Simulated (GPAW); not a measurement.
An input for GPAW 26.7.0 (LiBr (Fm-3m)):

```python
import json
import numpy as np
from gpaw.mpi import world
from gpaw.response.g0w0 import G0W0

gw = G0W0('full.gpw',
    filename='gw',
    kpts=[0],
    bands=(2, 6),
    ecut=175,
    nbands=218,
    integrate_gamma='WS',
    ppa=True)
gw.calculate()
res = {mode: {k: v for k, v in r.items() if k != 'sigma_eskwn'}
       for mode, r in gw.all_results.items()}

if world.rank == 0:
    with open('result.json', 'w') as f:
        json.dump(res, f, default=lambda x: x.tolist())
```

```sh
mpirun -n 4 gpaw python run.py
```

The stored states that it reads are on a 6×6×6 mesh. Symmetry: Fm-3m, No. 225, cubic system. The conventional cell has a = 5.501 Å, b = 5.501 Å, c = 5.501 Å, α = 90.00°, β = 90.00°, γ = 90.00°. Nearest to Li lie 6 Br at 2.75 Å. Nearest to Br lie 6 Li at 2.75 Å. Farther neighbours and most contacts between anions are not listed.

Q: How long will it take on 4 MPI ranks of Arm Neoverse V1, shared host, and how much memory?

It took 3.2 min; on shared hardware allow 96 s to 6.4 min. Peak host memory was 1.2 GiB.

The screening grows as filled bands × empty bands × pairs of k points, times the square of the screening basis for the matrix.

[Paths, hosts, dates, memory and timing lines, banners, echoed tables and standing remarks are left out of the program output.]

[Logs are printed without paths, hosts, clocks, repeated set-up lines and the standing remarks that a program may print on its own settings, such as how far it seeks lower states.]

[Runs of the session that timed out or met a known fault of the program may be left out.]

[Hosts, paths, dates, database ids (printed as entryN), source tags and the programs' standing remarks are cut or masked in the printed files.]
